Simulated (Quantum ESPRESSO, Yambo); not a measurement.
# PbO (P4/nmm): G0W0 on several meshes in Yambo, part 2 of 2

Wanted: mesh dependence of G0W0 for PbO (P4/nmm).

Quantum ESPRESSO 7.5 and Yambo 5.3.0; PBE and many-body steps on it, plane waves. Known limits of the many-body steps: not at the basis limit; no spin-orbit coupling; coarse k mesh.

So far. Step 4 (4×4×2): The gap on the mesh goes from 1.14 eV to 1.23 eV, a correction of +0.09 eV. Step 5 (Empty states on the mesh, 2×2×2 mesh, 163 bands): On this mesh the gap is 1.140 eV.

The database entry behind the starting cell differs from later determinations by our own check (c about 1 % long), so it need not match the best structure at ambient conditions.

## (7) 2×2×2

This step: G0W0 on PBE, plane waves, norm-conserving pseudopotentials.

Contents of gw11.in:

```
HF_and_locXC
gw0
dyson
ppa
em1d
rim_cut
RandQpts= 1000000
RandGvec= 1 RL
EXXRLvcs= 76 Ry
VXCRLvcs= 304 Ry
Chimod= "HARTREE"
% BndsRnXp
 1 | 163 |
%
NGsBlkXp= 11.5 Ry
% LongDrXp
 1 | 1 | 1 |
%
% GbndRnge
 1 | 163 |
%
DysSolver= "n"
ExtendOut
PPAPntXp= 27.21138 eV
% QPkrange
 1 | 1 | 27 | 30 |
 5 | 5 | 27 | 30 |
%
```

Started as:

```sh
$ OMP_NUM_THREADS=1 mpirun -n 4 yambo -F gw11.in -J gw11 -C gw11 > gw11.log
```

The program printed:

```text
 Yambo, version 5.3.0

 [02] CORE Variables Setup
 =========================

  [... cell, symmetries and grids as in the set-up ...]

  [02.05] Energies & Occupations
  ==============================

  [X] === General ===
  [X] Electronic Temperature                        :  0.000000  0.000000 [eV K]
  [X] Bosonic    Temperature                        :  0.000000  0.000000 [eV K]
  [X] Finite Temperature mode                       : no
  [X] El. density                                   :  0.70435E+24 [cm-3]
  [X] Fermi Level                                   :  10.49034 [eV]

  [X] === Gaps and Widths ===
  [X] Conduction Band Min                           :  1.140379 [eV]
  [X] Valence Band Max                              :  0.000000 [eV]
  [X] Filled Bands                                  :  28
  [X] Empty Bands                                   :   29  163
  [X] Direct Gap                                    :  2.139783 [eV]
  [X] Direct Gap localized at k                     :   5
  [X] Indirect Gap                                  :  1.140379 [eV]
  [X] Indirect Gap between kpts                     :   1   5
  [X] Last valence band width                       :  1.733881 [eV]
  [X] 1st conduction band width                     :  2.209565 [eV]

 [03] Transferred momenta grid and indexing
 ==========================================

 IBZ Q-points                                      :   6
 BZ  Q-points                                      :   8

 K/Q-points units:
 rlu = crystal or reduced units; cc = cartesian coordinates; iku = interal k-units

 Q [1]          [rlu]:  0.000000  0.000000  0.000000
 Q [2]          [rlu]:  0.000000  0.000000 -0.500000
 Q [3]          [rlu]:  0.000000 -0.500000  0.000000
 Q [4]          [rlu]:  0.000000 -0.500000 -0.500000
[...]
NLCC RL compoments                               :   48109
  PP Number of Atomic Species                      :  2
  NLCC RL compoments                               :   48109

 [xc] E_xc :  -38.90636 [Ha]
      E_xc :  -77.81272 [Ry]

  Local XC kind (lXC) : Perdew, Burke & Ernzerhof(X)+Perdew, Burke & Ernzerhof(C)
  Non-Local XC kind (nlXC) : Hartree-Fock

  Corrections @ K [1] :  [eV]
 <27|nlXC|27> = -24.41116 -0.18539E-16 <27|lXC|27> = -19.65796  0.18882E-15
 <28|nlXC|28> = -20.33133  0.95799E-18 <28|lXC|28> = -18.04354  0.37763E-15
 <29|nlXC|29> = -8.223258 -0.91771E-17 <29|lXC|29> = -12.42573 -0.94408E-16
[...]
Corrections @ K [5] :  [eV]
[...]
<29|nlXC|29> = -6.463153  0.42673E-18 <29|lXC|29> = -10.07435  0.35403E-16
 <30|nlXC|30> = -6.463159  0.21020E-17 <30|lXC|30> = -10.07435  0.17702E-16

 [08] Dyson equation: Newton solver
 ==================================

  [08.01] G0W0 (W PPA)
  ====================

  [  GW  ] Bands range     :    1  163
  [GW/PPA] G damping       :  0.100000 [eV]

  QP @ state[ 1 ] K range:  1  1
  QP @ state[ 1 ] b range:  27  30
  QP @ state[ 2 ] K range:   5   5
  QP @ state[ 2 ] b range:  27  30

   Sc/G bands                                       :    1  163
   Sc/G damping                                     :  0.100000 ev
   Sc bands terminator                              : no
   Sx RL components                                 :   6039

   QP @ state[ 1 ] K range                          :  1  1
   QP @ state[ 1 ] b range                          :  27  30
   QP @ state[ 2 ] K range                          :   5   5
   QP @ state[ 2 ] b range                          :  27  30
   GF energies kind                                 : Perdew, Burke & Ernzerhof(X)+Perdew, Burke & Ernzerhof(C)
   GF WF`s kind                                     : Perdew, Burke & Ernzerhof(X)+Perdew, Burke & Ernzerhof(C)
   Xs energies kind                                 : Perdew, Burke & Ernzerhof(X)+Perdew, Burke & Ernzerhof(C)
   Xs WF`s kind                                     : Perdew, Burke & Ernzerhof(X)+Perdew, Burke & Ernzerhof(C)

 [11] Game Over & Game summary
```

Numbers from this step:

```yaml
g0w0_gap_on_the_points_computed: 1.122 eV
starting_gap_on_the_mesh: 1.140 eV
k_of_the_valence_top: 0, 0, 0
k_of_the_conduction_bottom: -0.5, -0.5, 0
least_direct_g0w0_gap_on_the_computed_points: 2.035 eV
z_at_the_valence_top: 0.7847
z_at_the_conduction_bottom: 0.8302
```

Against G0W0 in Yambo (4×4×2 mesh, 163 bands, screening to 156.5 eV, Godby-Needs plasmon pole), the gap moves by −0.107 eV.

## (8) Empty states on the mesh, 4×4×4 mesh, 163 bands

This step: Quantum ESPRESSO 7.5; DFT, PBE, plane waves, norm-conserving pseudopotentials.

Contents of pw.in:

```
&control
  calculation = 'nscf'
  prefix = 'x'
  outdir = 'o'
  pseudo_dir = 'pseudo'
/
&system
  ibrav = 0
  nat = 4
  ntyp = 2
  ecutwfc = 76.0
  nbnd = 163
  force_symmorphic = .true.
/
&electrons
  conv_thr = 1e-9
  electron_maxstep = 80
  diago_full_acc = .true.
  diago_thr_init = 5e-6
/
ATOMIC_SPECIES
  Pb 207.2 Pb.upf
  O 15.999 O.upf
CELL_PARAMETERS angstrom
  3.9600000000 0.0000000000 0.0000000000
  0.0000000000 3.9600000000 0.0000000000
  0.0000000000 0.0000000000 5.0700000000
ATOMIC_POSITIONS crystal
  Pb 0.0000000000 0.5000000000 0.2385140000
  Pb 0.5000000000 0.0000000000 0.7614860000
  O 0.0000000000 0.0000000000 0.0000000000
  O 0.5000000000 0.5000000000 0.0000000000
K_POINTS automatic
  4 4 4 0 0 0
```

Started as:

```sh
$ OMP_NUM_THREADS=1 mpirun -n 4 pw.x -nk 4 -in pw.in > pw.out
```

The program printed:

```text
[banner, memory and clock lines left out]
Program PWSCF v.7.5 starts

     Atomic positions and unit cell read from directory:
     o/x.save/

     Message from routine setup:
     using ibrav=0 with symmetry is DISCOURAGED, use correct ibrav instead

     G-vector sticks info

     bravais-lattice index     =            0
     lattice parameter (alat)  =       7.4833  a.u.
     unit-cell volume          =     536.5311 (a.u.)^3
     number of atoms/cell      =            4
     number of atomic types    =            2
     number of electrons       =        56.00
[...]
[... 9 further rows ...]
[...]
85.7822  85.8045  86.1027

          k = 0.0000 0.0000-0.3905 (  6026 PWs)   bands (ev):

  -128.2831-128.2829 -69.9772 -69.9772 -69.9770 -69.9770 -69.9733 -69.9730
[...]
45.9386  45.9386  46.9937  47.7828  47.8740  47.9812  48.0817  48.7363
     [... 9 further rows ...]
    83.1883  83.6849  83.6849  84.1229  84.1229  85.0562  85.6949  85.9466
    86.1723  86.1976  86.1976

          k = 0.0000 0.2500 0.0000 (  6009 PWs)   bands (ev):

     [... further k-points ...]

     highest occupied, lowest unoccupied level (ev):    10.4903   11.6307

     XML data file, pseudopotentials, collected wavefunctions
```

It took 53 s on 4 MPI ranks; peak memory 0.55 GiB.

Numbers from this step:

* gap: 1.140 eV
* k of the valence top: 0, 0, 0
* k of the conduction bottom: -0.5, -0.5, 0
* least direct gap: 2.140 eV
* k points computed: 18
* lowest point of the top converged band, above the valence top: 73.0602 eV

On this mesh the gap is 1.140 eV.

## (9) Conversion and set-up

This step: Yambo 5.3.0; conversion and set-up on PBE, plane waves, norm-conserving pseudopotentials.

Started as:

```sh
$ (cd o/x.save; p2y > p2y.log; mv SAVE ../..); yambo > setup.log
```

The program printed:

```text
 Yambo, version 5.3.0

 [02] CORE Variables Setup
 =========================

  [02.01] Unit cells
  ==================

  Cell kind             :  Unknown
  Atoms in the cell     :  Pb  O
  number of Pb atoms    :  2
  number of O  atoms    :  2

  List of atomic masses
  Mass of Pb    :  207.2000
  Mass of O     :  15.99900

  List of atomic coordinates    : [cc]
  Pb1       :  0.000000  3.741658  2.285182  order 1
  Pb2       :  3.741658  0.000000  7.295730  order 2
  O1       :  0.000000  0.000000  0.000000  order 3
  O2       :  3.741658  3.741658  0.000000  order 4

[...]
K/Q-points units:
 rlu = crystal or reduced units; cc = cartesian coordinates; iku = interal k-units

 Q [ 1]         [rlu]:  0.000000  0.000000  0.000000
 Q [ 2]         [rlu]:  0.000000  0.000000  0.250000
 Q [ 3]         [rlu]:  0.000000  0.000000 -0.500000
[...]
Q [ 8]         [rlu]:  0.000000 -0.500000  0.250000
 Q [ 9]         [rlu]:  0.000000 -0.500000 -0.500000
 Q [10]         [rlu]:  0.250000  0.250000  0.000000
     [... 6 further rows ...]
 Q [17]         [rlu]: -0.500000 -0.500000  0.250000
 Q [18]         [rlu]: -0.500000 -0.500000 -0.500000

  [03.01] X indexes
  =================

   [03.01.01] Sigma indexes
   ========================

 [06] Game Over & Game summary
```

## (10) 4×4×4

This step: G0W0 on PBE, plane waves, norm-conserving pseudopotentials.

gw12.in, as its differences from gw11.in of step 7:

```diff
@@ -26,3 +26,3 @@
  1 | 1 | 27 | 30 |
- 5 | 5 | 27 | 30 |
+ 16 | 16 | 27 | 30 |
 %
```

Started as:

```sh
$ OMP_NUM_THREADS=1 mpirun -n 4 yambo -F gw12.in -J gw12 -C gw12 > gw12.log
```

The program printed:

```text
 Yambo, version 5.3.0

 [02] CORE Variables Setup
 =========================

  [... cell, symmetries and grids as in the set-up ...]

  [02.05] Energies & Occupations
  ==============================

  [X] === General ===
  [X] Electronic Temperature                        :  0.000000  0.000000 [eV K]
  [X] Bosonic    Temperature                        :  0.000000  0.000000 [eV K]
  [X] Finite Temperature mode                       : no
  [X] El. density                                   :  0.70435E+24 [cm-3]
[...]
QP @ state[ 1 ] b range                          :  27  30
   QP @ state[ 2 ] K range                          :  16  16
   QP @ state[ 2 ] b range                          :  27  30
   GF energies kind                                 : Perdew, Burke & Ernzerhof(X)+Perdew, Burke & Ernzerhof(C)
   GF WF`s kind                                     : Perdew, Burke & Ernzerhof(X)+Perdew, Burke & Ernzerhof(C)
   Xs energies kind                                 : Perdew, Burke & Ernzerhof(X)+Perdew, Burke & Ernzerhof(C)
   Xs WF`s kind                                     : Perdew, Burke & Ernzerhof(X)+Perdew, Burke & Ernzerhof(C)

 [11] Game Over & Game summary
```

This step gave:

```yaml
g0w0_gap_on_the_points_computed: 1.257 eV
starting_gap_on_the_mesh: 1.140 eV
k_of_the_valence_top: 0, 0, 0
k_of_the_conduction_bottom: -0.5, -0.5, 0
least_direct_g0w0_gap_on_the_computed_points: 2.145 eV
```

Against G0W0 in Yambo (4×4×2 mesh, 163 bands, screening to 156.5 eV, Godby-Needs plasmon pole), the gap moves by +0.028 eV.

## (11) Side by side

| run | mesh | bands | screening cutoff (eV) | DFT gap (eV) | gap on the mesh (eV) | direct (eV) |
| --- | --- | --- | --- | --- | --- | --- |
| 4×4×2 | 4×4×2 | 163 | 156.5 | 1.140 | 1.229 | 2.111 |
| 2×2×2 | 2×2×2 | 163 | 156.5 | 1.140 | 1.122 | 2.035 |
| 4×4×4 | 4×4×4 | 163 | 156.5 | 1.140 | 1.257 | 2.145 |

## (12) What came out

- 4×4×2: 1.229 eV
- 2×2×2: 1.122 eV
- 4×4×4: 1.257 eV
- known limits: not at the basis limit; no spin-orbit coupling; coarse k mesh

2×2×2: −0.107 eV against 4×4×2. 4×4×4: +0.028 eV against 4×4×2. Bands and cutoff are finite, so the gap is not at the basis limit. The miss can reach some tenths of an eV and take either sign; the mesh is an error of its own. In the G0W0 runs levels were corrected at 2 k points alone, so a gap called «on the mesh» is the least over those, and an edge elsewhere would be missed. The 4×4×2 mesh is coarse for this cell, which bears on the long-range parts of exchange and screening. Where an edge is built on 6p states of lead, bismuth or thallium, scalar-relativistic gaps usually stand too wide, by a few tenths to over one eV. The many-body steps are scalar-relativistic: spin-orbit coupling is not in them.

[Paths, hosts, dates, memory and timing lines, banners, echoed tables and standing remarks are left out of the program output.]

[Logs are printed without paths, hosts, clocks, repeated set-up lines and the standing remarks that a program may print on its own settings, such as how far it seeks lower states.]

[Runs of the session that timed out or met a known fault of the program may be left out.]

[Hosts, paths, dates, database ids (printed as entryN), source tags and the programs' standing remarks are cut or masked in the printed files.]
